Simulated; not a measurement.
**TlCl (Pm-3m): thermal expansion under pressure**

Wanted: expansion, heat capacity and stiffness of TlCl along isobars.

Calculated with an electronic-structure code; DFT RPBE, scalar-relativistic, plane waves, PAW.

The database entry behind the starting cell differs from later determinations by our own check (0.1 to 0.3 % short, probably kX units), so it need not match the best structure at ambient conditions.

## Step 1: The structure

It takes space group Pm-3m (No. 221, cubic). Conventional cell: a = 3.834 Å, b = 3.834 Å, c = 3.834 Å, α = 90.00°, β = 90.00°, γ = 90.00°. Nearest to Tl lie 8 Cl at 3.32 Å. Nearest to Cl lie 8 Tl at 3.32 Å. Farther neighbours and most contacts between anions are not listed.

Structure file:

```cif
data_structure
_symmetry_space_group_name_H-M 'P 1'
_symmetry_Int_Tables_number 1
_cell_length_a 3.8340
_cell_length_b 3.8340
_cell_length_c 3.8340
_cell_angle_alpha 90.000
_cell_angle_beta 90.000
_cell_angle_gamma 90.000
_cell_volume 56.36
loop_
_atom_site_label
_atom_site_type_symbol
_atom_site_fract_x
_atom_site_fract_y
_atom_site_fract_z
_atom_site_occupancy
Tl1 Tl 0.00000 0.00000 0.00000 1
Cl2 Cl 0.50000 0.50000 0.50000 1
```

## Step 2: Probe on a coarse mesh

Before spending time, one coarse run tells the gap and the pressure of the starting cell.

input.yaml reads:

```yaml
crystal:
  lattice:
    - [3.834, 0.0, 0.0]
    - [0.0, 3.834, 0.0]
    - [0.0, 0.0, 3.834]
  atoms:
    - { symbol: Tl, position: [0.0, 0.0, 0.0] }
    - { symbol: Cl, position: [0.5, 0.5, 0.5] }
kpoints:
  mp_grid: { grid: [6, 6, 6] }
hamiltonian:
  xc: rpbe
scf:
  occupations: { method: gaussian, width: 0.1 }
output:
  forces: true
  stress: true
  eigenvalues: true
```

On the command line:

```console
dft run input.yaml --threads 4 --pin off --max-ram 8192MiB --backend cpu --events-out ev --progress --plain --runs-dir out
```

Numbers of over 12 decimals in the logs are rounded to 6 here.

The program printed:

```text
Engine: dft, aarch64-unknown-linux-gnu
Pseudopotentials: kind: paw
Pseudopotential: Tl, paw, valence charge 13, recommended cutoff 420 eV (normal), Tl.paw
Pseudopotential: Cl, paw, valence charge 7, recommended cutoff 420 eV (normal), Cl.paw
Functional definition: RPBE
  parameter kappa = 0.804
  parameter beta = 0.066725
  exchange = rpbe_x(kappa = kappa, mu = beta*pi^2/3)
  correlation = pbe_c(beta = beta)
Crystal: 2 atoms, lattice volume = 56.358 Å³
Basis set: ecut = 420 eV, 1141 PW (Γ), exchange–correlation on 54×54×54 points (8 copies of the dense FFT grid, shifted against one another)
Bands: 14, of which v1, the nominal top of the filled ones, is band 10 counted from 1 (9 counted from 0)
Symmetry: 48 space group operations
Space group: Pm-3m (ITA 221), of the structure as read, at distance tolerance 3.8e-5 Å
k-points: 20 of 216
Non-local potential: Tl, projectors of the file, l = 0: 2, l = 1: 2, l = 2: 2, l = 3: 1
Non-local potential: Cl, projectors of the file, l = 0: 2, l = 1: 2, l = 2: 2
PAW form: soft (Blöchl's): semilocal exchange-correlation on the pseudo side does not see the compensation charge
PAW frozen core: Tl, regenerated for the run's functional, and the local potential with it (the file was generated under x = pbe(κ = 0.804, μ = 0.219515), c = pbe(β = 0.066725))
PAW frozen core: Cl, regenerated for the run's functional, and the local potential with it (the file was generated under x = pbe(κ = 0.804, μ = 0.219515), c = pbe(β = 0.066725))
PAW one-centre angular grid: Tl, 590 points (default); XC on 64 Gauss nodes
PAW one-centre angular grid: Cl, 110 points (default); XC on 64 Gauss nodes
Initial density: superposition of atomic densities (neutral atoms: chi_scale 0, normalization atom), corrected by the library's trained network
Initial wavefunctions: pseudopotential atomic-orbital guess
Functional: x = rpbe, c = pbe(β = 0.066725)
SCF iter   1: F=—  HF=-12544.332039 eV  |F-HF|=—  |Δ(HF+E_count)|=         —  Δρ=3.44e-3  dr2=8.88e-3  ethr=1.77e-3  ⟨swp⟩=6.0  Hψ=1558  notcnv=0
preconditioner: auto → none  [insulator: Δε(μ)=2.252 eV  Ē_g=13.610 eV  σ=0.100 eV  W_gap=1.00  n_scr=6 (ndim 8)  ℏωp=22.1 eV  f_vac=0.000  D(μ)=0.00/eV (n_scr^D=0)  ε∞_Penn≈3.6]
SCF iter   2: F=—  HF=-12544.330453 eV  |F-HF|=—  |Δ(HF+E_count)|=   1.59e-3  Δρ=1.80e-3  dr2=2.10e-3  ethr=4.44e-5  ⟨swp⟩=3.0  Hψ=642  notcnv=0
SCF iter   3: F=—  HF=-12544.329822 eV  |F-HF|=—  |Δ(HF+E_count)|=   6.31e-4  Δρ=5.96e-4  dr2=9.98e-5  ethr=1.05e-5  ⟨swp⟩=2.0  Hψ=369  notcnv=0
SCF iter   4: F=—  HF=-12544.329840 eV  |F-HF|=—  |Δ(HF+E_count)|=   1.74e-5  Δρ=1.97e-4  dr2=1.93e-5  ethr=4.99e-7  ⟨swp⟩=2.1  Hψ=434  notcnv=0
SCF iter   5: F=—  HF=-12544.329843 eV  |F-HF|=—  |Δ(HF+E_count)|=   3.86e-6  Δρ=1.89e-5  dr2=2.74e-7  ethr=9.64e-8  ⟨swp⟩=2.2  Hψ=409  notcnv=0
SCF iter   6: F=-12544.329843 eV  HF=-12544.329843 eV  |F-HF|=1.77e-8  |Δ(HF+E_count)|=   6.31e-8  Δρ=5.07e-6  dr2=2.32e-8  ethr=5.00e-10  ⟨swp⟩=5.8  Hψ=1373  notcnv=0
SCF 1 converged in 6 iterations: F = -12544.329843 eV  dr2 = 2.32e-8
  greatest PAW one-centre occupation: 0.968 electrons in one spin orbital (limit 2), on the Tl atom at site 0 (counted from 0), in its partial waves of l = 2
SCF converged after 6 iterations
Free energy (F): -12544.329843 eV
Harris-Foulkes:  -12544.329843 eV  (|F-HF|=1.77e-8)
Internal energy: -12544.329843 eV  (E = F + TS)
E sigma→0 (E₀):  -12544.329843 eV
Fermi energy:    6.466437 eV
--- Per-component energies (eV) ---
  E_band       = -36.322144
  E_kinetic    = 493.168738
  E_local      = -1192.249920  (includes V_loc(G=0)·N_el)
  E_nonlocal   = 345.548108
  E_hartree    = 423.392686
  E_xc         = -339.784795
  E_vxc        = -264.811479  (∫ρ·V_xc dr)
  E_paw        = -10838.848022  (= ΣΔE_a)
  E_vpaw       = -264.765303  (= ΣTr[D̂ρ^β])
  E_aug_tail   = 0.000122  (compensation charges beyond the density's cutoff)
  E_ewald      = -1435.613851
  E_core_change = 0.057091  (= ΣΔE_core)
  E_smearing   = -0.000000  (= −TS)
  E_closure    = -0.000000  (closes the sum)
  Σ components = -12544.329843   (vs F -12544.329843, Δ=0.00e0)
--- Forces (eV/Å), atoms counted from 1 ---
  atom   1  Tl    -0.00000000     0.00000000    -0.00000000
  atom   2  Cl     0.00000000     0.00000000    -0.00000000
  max |Σ_I F_I| component: 1.02e-30 eV/Å
--- Stress (GPa, compression-positive) ---
        3.533560       0.000000       0.000000
        0.000000       3.533560       0.000000
        0.000000       0.000000       3.533560
  P = ⅓ Tr σ = 3.5336 GPa (35.336 kbar)
--- Band table (eV; the first three rows and the last of 20) ---
  k-point 0: bands = [... 6 lower, 0.8698, 3.8260, 3.8260, 3.8260, 13.2593, 13.2593, 13.2593, 13.3009]
  k-point 1: bands = [... 6 lower, 0.6249, 3.9253, 3.9253, 4.0630, 11.1077, 12.9385, 12.9385, 13.4654]
  k-point 2: bands = [... 6 lower, 0.1766, 4.1350, 4.1350, 4.7294, 8.8114, 12.3078, 12.3078, 13.8971]
  k-point 19: bands = [... 6 lower, 3.2294, 3.3432, 3.3432, 3.3432, 8.0217, 8.0217, 8.0217, 18.3740]
```

The job ended after 0.42 s (4 threads of Arm Neoverse V2, shared host; peak memory 0.3 GiB; 1.1 s of CPU time).

Reading the cycles: dr2 is the Hartree energy of the density residual (eV), the measure of convergence; HF is the Harris–Foulkes estimate of the energy, which meets the free energy F at convergence.

Numbers from this step:

```yaml
pressure: 3.534 GPa
gap_on_the_k_mesh: 2.231 eV
volume_per_atom: 28.18 Å³
```

The start is under 3.5 GPa at this level and looks like an insulator or semiconductor on this mesh.

## Step 3: Finding the static equilibrium

Phonons are second derivatives about a minimum, so cell and atoms are relaxed first, inside the symmetry of the start.

input.yaml, the sections that differ from step 2:

```yaml
kpoints:
  mp_grid: { grid: [8, 8, 8] }
scf:
  occupations: { method: gaussian, width: 0.02 }
relax:
  adjacent_minimum: "off"
  f_tol: 0.005
  max_steps: 80
  cell: { stress_tol: 0.05 }
# crystal, hamiltonian, output: as in step 2
```

The program printed:

```text
[...]
Crystal: 2 atoms, lattice volume = 56.358 Å³
Basis set: ecut = 420 eV, 1141 PW (Γ), exchange–correlation on 54×54×54 points (8 copies of the dense FFT grid, shifted against one another)
Bands: 14, of which v1, the nominal top of the filled ones, is band 10 counted from 1 (9 counted from 0)
Symmetry: 48 space group operations
[...]
k-points: 35 of 512
[...]
SCF iter   1: F=—  HF=-12544.332335 eV  |F-HF|=—  |Δ(HF+E_count)|=         —  Δρ=3.43e-3  dr2=8.81e-3  ethr=1.77e-3  ⟨swp⟩=6.3  Hψ=2751  notcnv=0
[...]
SCF iter   6: F=-12544.330106 eV  HF=-12544.330107 eV  |F-HF|=2.91e-8  |Δ(HF+E_count)|=   5.36e-8  Δρ=6.34e-6  dr2=3.75e-8  ethr=5.00e-10  ⟨swp⟩=5.9  Hψ=2396  notcnv=0
SCF 1 converged in 6 iterations: F = -12544.330106 eV  dr2 = 3.75e-8
[...]
relax step   1: F+E_penalty+E_count = -12544.33010650 eV  Δ(F+E_penalty+E_count) = +0.000e0 eV  max|allowed force component| = 2.416e-30 eV/Å  Δτ_max = 0.0000 Å  P = +3.528 GPa  Ω = 56.358 Å³  (6 SCF iters, dr2 threshold 1.00e-7 eV, accepted)
Crystal: 2 atoms, lattice volume = 61.216 Å³
Basis set: ecut = 420 eV, 1213 PW (Γ), exchange–correlation on 54×54×54 points (8 copies of the dense FFT grid, shifted against one another)
[...]
iter 1 solved again at ethr=8.48e-5 eV; its pass at ethr=3.10e-3 eV (dr2=1.70e-2 eV) is discarded
[...]
SCF iter   6: F=-12544.401415 eV  HF=-12544.401415 eV  |F-HF|=6.36e-8  |Δ(HF+E_count)|=   3.31e-7  Δρ=6.79e-6  dr2=2.89e-8  ethr=1.00e-9  ⟨swp⟩=5.1  Hψ=2272  notcnv=0
SCF 2 converged in 6 iterations: F = -12544.401415 eV  dr2 = 2.89e-8
relax step   2: F+E_penalty+E_count = -12544.40141548 eV  Δ(F+E_penalty+E_count) = -7.131e-2 eV  max|allowed force component| = 6.368e-31 eV/Å  Δτ_max = 0.0000 Å  P = +1.387 GPa  Ω = 61.216 Å³  energy of the carried Pulay correction = -6.948e-4 eV  (6 SCF iters, dr2 threshold 2.00e-7 eV, accepted)
Crystal: 2 atoms, lattice volume = 64.831 Å³
Basis set: ecut = 420 eV, 1309 PW (Γ), exchange–correlation on 54×54×54 points (8 copies of the dense FFT grid, shifted against one another)
[...]
SCF iter   5: F=-12544.419566 eV  HF=-12544.419566 eV  |F-HF|=7.83e-8  |Δ(HF+E_count)|=   5.40e-6  Δρ=1.48e-5  dr2=1.69e-7  ethr=1.00e-9  ⟨swp⟩=7.0  Hψ=2561  notcnv=0
SCF 3 converged in 5 iterations: F = -12544.419566 eV  dr2 = 1.69e-7
relax step   3: F+E_penalty+E_count = -12544.41956596 eV  Δ(F+E_penalty+E_count) = -1.815e-2 eV  max|allowed force component| = 4.733e-30 eV/Å  Δτ_max = 0.0000 Å  P = +0.321 GPa  Ω = 64.831 Å³  energy of the carried Pulay correction = -1.155e-3 eV  (5 SCF iters, dr2 threshold 2.00e-7 eV, accepted)
[...]
relax step   4: F+E_penalty+E_count = -12544.42074944 eV  Δ(F+E_penalty+E_count) = -1.183e-3 eV  max|allowed force component| = 1.323e-30 eV/Å  Δτ_max = 0.0000 Å  P = -0.005 GPa  Ω = 66.225 Å³  energy of the carried Pulay correction = -1.321e-3 eV  (5 SCF iters, dr2 threshold 2.00e-7 eV, accepted)
Basis set: ecut = 420 eV, 1309 PW (Γ), exchange–correlation on 60×60×60 points (8 copies of the dense FFT grid, shifted against one another)
[...]
SCF iter   1: F=—  HF=-12544.421727 eV  |F-HF|=—  |Δ(HF+E_count)|=         —  Δρ=1.81e-4  dr2=3.73e-6  ethr=4.36e-6  ⟨swp⟩=2.2  Hψ=3956  notcnv=0
eigensolver tolerance schedule: the retry pair's looser diagonalisation over-reported the residual by 232.93 of it (diagonalisation noise at 0.49 of the residual, at the tolerance the schedule requests for it); recorded, not acted on — ethr = c·dr2/N_el stays at c = 1.0e-1
[...]
SCF iter   2: F=—  HF=-12544.421805 eV  |F-HF|=—  |Δ(HF+E_count)|=   7.78e-5  Δρ=9.21e-5  dr2=8.32e-7  ethr=1.86e-8  ⟨swp⟩=2.0  Hψ=836  notcnv=0
[...]
SCF iter   6: F=-12544.421828 eV  HF=-12544.421828 eV  |F-HF|=2.91e-11  |Δ(HF+E_count)|=   1.04e-9  Δρ=1.46e-7  dr2=1.31e-11  ethr=1.00e-12  ⟨swp⟩=4.1  Hψ=2311  notcnv=0
SCF 5 converged in 6 iterations: F = -12544.421828 eV  dr2 = 1.31e-11
relax step   5: F+E_penalty+E_count = -12544.42182841 eV  Δ(F+E_penalty+E_count) = -1.079e-3 eV  max|allowed force component| = 6.985e-31 eV/Å  Δτ_max = 0.0000 Å  P = -0.012 GPa  Ω = 66.225 Å³  stress off target by 1.25e-2 GPa  SCF on the basis re-selected at this cell (its energy is not comparable with the rows above)  (6 SCF iters)
basis re-selected at this cell: Δ(F+E_penalty+E_count) = -1.079e-3 eV, ΔP = -0.008 GPa vs the last step (what re-selecting the basis moved, of the pressure what is left beyond the Pulay correction that the steps carried, after the strain that the cell walked since its last selection, with what the two solves' SCF thresholds leave and, on support functions, any second-order correction that the steps lacked; it is no measure of the basis error at this ecutwfc). The dense FFT grid was sized anew with the basis: this SCF ran on 30×30×30 points, the steps before it on 27×27×27, so part of this shift can come from that change (see relax.cell in the input reference). [rest of the remark cut]
SCF converged after 6 iterations
Free energy (F): -12544.421828 eV
[...]
Internal energy: -12544.421828 eV  (E = F + TS)
E sigma→0 (E₀):  -12544.421828 eV
Fermi energy:    4.660259 eV
[...]
--- Stress (GPa, compression-positive) ---
       -0.012489      -0.000000       0.000000
       -0.000000      -0.012489      -0.000000
        0.000000      -0.000000      -0.012489
  P = ⅓ Tr σ = -0.0125 GPa (-0.125 kbar)
--- Band table (eV; the first three rows and the last of 35) ---
  k-point 0: bands = [... 6 lower, -0.7945, 2.5134, 2.5134, 2.5134, 10.6603, 10.6603, 10.6603, 11.6866]
  k-point 1: bands = [... 6 lower, -0.8499, 2.5541, 2.5541, 2.5708, 9.4550, 10.5531, 10.5531, 11.7882]
  k-point 2: bands = [... 6 lower, -0.9882, 2.6551, 2.6551, 2.7761, 7.8398, 10.2867, 10.2867, 12.0827]
  k-point 34: bands = [... 6 lower, 1.0085, 2.1005, 2.1005, 2.1005, 6.5491, 6.5491, 6.5491, 15.5886]
--- Relaxed structure (4 steps of the walk, 4 accepted, 1 SCFs on fresh bases) ---
  F+E_penalty+E_count = -12544.42182841 eV   max|allowed force component| = 6.985e-31 eV/Å   (the final SCF, on the basis selected at the relaxed cell)
  cell:  # Å, volume = 66.2250 Å³
    - [4.045826, 0, 0]
    - [0, 4.045826, 0.0]
    - [0, 0.0, 4.045826]
  atoms:
    - { symbol: Tl, position: [0, 0, 0] }
    - { symbol: Cl, position: [0.5, 0.5, 0.5] }
```

Elapsed: 2.6 s, on 4 threads; peak memory 0.36 GiB; 8.8 s of CPU time.

Relaxation path:

| step | energy less that of the first step (eV) | largest force component (eV/Å) | pressure (GPa) | volume (Å³) |
| --- | --- | --- | --- | --- |
| 1 | 0.0000 | 0.0000 | 3.53 | 56.36 |
| 2 | -0.0713 | 0.0000 | 1.39 | 61.22 |
| 3 | -0.0895 | 0.0000 | 0.32 | 64.83 |
| 4 | -0.0906 | 0.0000 | 0.00 | 66.22 |
| 5* | -0.0917 | 0.0000 | -0.01 | 66.22 |

Relaxation steps marked * repeat the geometry before them on a plane-wave basis chosen anew for their cell, so energy and pressure can jump there.

Forces are held to the 48 operations that the run works with; a distortion that breaks them can't arise in this run.

| conventional cell, symmetrised | before | after | change |
| --- | --- | --- | --- |
| a (Å) | 3.834 | 4.046 | +5.5 % |
| b (Å) | 3.834 | 4.046 | +5.5 % |
| c (Å) | 3.834 | 4.046 | +5.5 % |
| volume (Å³/atom) | 28.18 | 33.11 | +17.5 % |

The relaxed structure:

```
Tl Cl
1.0
     4.04583    0.00000    0.00000
     0.00000    4.04583    0.00000
     0.00000    0.00000    4.04583
Tl Cl
1 1
Direct
  0.00000 0.00000 0.00000
  0.50000 0.50000 0.50000
```

This step gave:

```
pressure          : -0.01249 GPa
gap on the k-mesh : 2.590 eV
volume per atom   : 33.11 Å³
```

The relaxation ends with a pressure of -0.01 GPa.

## Step 4: A second relaxation

The relaxation is run once more from where the first one ended, as the script does after a large change of volume or of the gap, with mesh and occupations reviewed.

input.yaml, the sections that differ from step 3:

```yaml
crystal:
  lattice:
    - [4.0458263334, 0.0, 0.0]
    - [0.0, 4.0458263334, 0.0]
    - [0.0, 0.0, 4.0458263334]
  atoms:
    - { symbol: Tl, position: [0.0, 0.0, 0.0] }
    - { symbol: Cl, position: [0.5, 0.5, 0.5] }
kpoints:
  mp_grid: { grid: [6, 6, 6] }
# hamiltonian, scf, output, relax: as in step 3
```

The program printed:

```text
[...]
Crystal: 2 atoms, lattice volume = 66.225 Å³
Basis set: ecut = 420 eV, 1309 PW (Γ), exchange–correlation on 60×60×60 points (8 copies of the dense FFT grid, shifted against one another)
Bands: 14, of which v1, the nominal top of the filled ones, is band 10 counted from 1 (9 counted from 0)
Symmetry: 48 space group operations
[...]
k-points: 20 of 216
[...]
k-point 19: bands = [... 6 lower, 1.0085, 2.1007, 2.1007, 2.1007, 6.5491, 6.5491, 6.5491, 15.5887]
--- Relaxed structure (1 steps of the walk, 1 accepted, 1 SCFs on fresh bases) ---
[...]
cell:  # Å, volume = 66.2250 Å³
    - [4.0458263334, 0.0, 0.0]
    - [0.0, 4.0458263334, 0.0]
    - [0.0, 0.0, 4.0458263334]
  atoms:
    - { symbol: Tl, position: [0.0, 0.0, 0.0] }
    - { symbol: Cl, position: [0.5, 0.5, 0.5] }
[key lines of the parts left out:]
SCF converged after 8 iterations
Free energy (F): -12544.421740 eV
Fermi energy:    4.660350 eV
P = ⅓ Tr σ = -0.0110 GPa (-0.110 kbar)
```

Wall time 0.98 s (4 threads); peak memory 0.33 GiB.

Little changed from the start: no atom moved by 0.005 Å and no cell edge by 0.1 %.

This step gave:

| Property | Result |
| --- | --- |
| pressure | -0.01101 GPa |

## Step 5: Tight relaxation

The thresholds are tightened for a last relaxation ahead of the phonons, and where mesh or smearing change with them the cell follows.

input.yaml, the sections that differ from step 4:

```yaml
kpoints:
  mp_grid: { grid: [8, 8, 8] }
scf:
  occupations: { method: fixed }
relax:
  adjacent_minimum: "off"
  f_tol: 0.001
  max_steps: 60
  cell: { stress_tol: 0.01 }
# crystal, hamiltonian, output: as in step 4
```

The program printed:

```text
[...]
Crystal: 2 atoms, lattice volume = 66.225 Å³
Basis set: ecut = 420 eV, 1309 PW (Γ), exchange–correlation on 60×60×60 points (8 copies of the dense FFT grid, shifted against one another)
Bands: 14, of which v1, the nominal top of the filled ones, is band 10 counted from 1 (9 counted from 0)
Symmetry: 48 space group operations
[...]
k-points: 35 of 512
[...]
k-point 34: bands = [... 6 lower, 1.0125, 2.1027, 2.1027, 2.1027, 6.5518, 6.5518, 6.5518, 15.5936]
--- Relaxed structure (2 steps of the walk, 2 accepted, 1 SCFs on fresh bases) ---
[...]
cell:  # Å, volume = 66.2042 Å³
    - [4.045403, 0, 0.0]
    - [0, 4.045403, 0.0]
    - [0.0, 0.0, 4.045403]
  atoms:
    - { symbol: Tl, position: [0, 0, 0] }
    - { symbol: Cl, position: [0.500000, 0.500000, 0.500000] }
[key lines of the parts left out:]
SCF converged after 10 iterations
Free energy (F): -12544.421822 eV
Fermi energy:    3.368766 eV
P = ⅓ Tr σ = -0.0080 GPa (-0.080 kbar)
```

Run time: 1.8 s. Hardware: 4 threads; peak memory 0.35 GiB; 6.1 s of CPU time.

Little changed from the start: no atom moved by 0.005 Å and no cell edge by 0.1 %.

This step gave:

```
pressure          : -0.007953 GPa
gap on the k-mesh : 2.589 eV
volume per atom   : 33.10 Å³
```

The residual pressure is -0.0080 GPa, small enough for phonons.

## Step 6: An input with a fault

This input was changed on purpose, to see how the program answers.

input.yaml reads:

```yaml
crystal:
  lattice:
    - [4.0454034604, 0.0, 0.0]
    - [0.0, 4.0454034604, 0.0]
    - [0.0, 0.0, 4.0454034604]
  atoms:
    - { symbol: Tl, position: [0.0, 0.0, 0.0] }
    - { symbol: Cl, position: [0.5, 0.5, 0.5] }
kpoints:
  mp_grid: { grid: [8, 8, 8] }
hamiltonian:
  xc: rpbe
scf:
  occupations: { method: fixed }
  max_iter: 50
output:
  eigenvalues: true
phonons:
  method: dfpt
  qmesh: [4, 4, 4]
  temperatures: { t_max: 500, t_step: -50 }
  thermal_expansion: {}
```

The program printed:

```text
Error: invalid value for `phonons.temperatures.t_step`: must be finite and > 0; got -50 K
```

Wall time 0.02 s (4 threads); peak memory 0.031 GiB.

The input was rejected at the start.

The program's message: “Error: invalid value for `phonons.temperatures.t_step`: must be finite and > 0; got -50 K”

The fault put into the input: a negative temperature step.

(Continued in part 2 of 4.)

[Logs are printed without paths, hosts, clocks, repeated set-up lines and the standing remarks that a program may print on its own settings, such as how far it seeks lower states.]

[Hosts, paths, dates, database ids (printed as entryN), source tags and the programs' standing remarks are cut or masked in the printed files.]

[A step with changed settings may run another functional than the one named; its input shows which.]
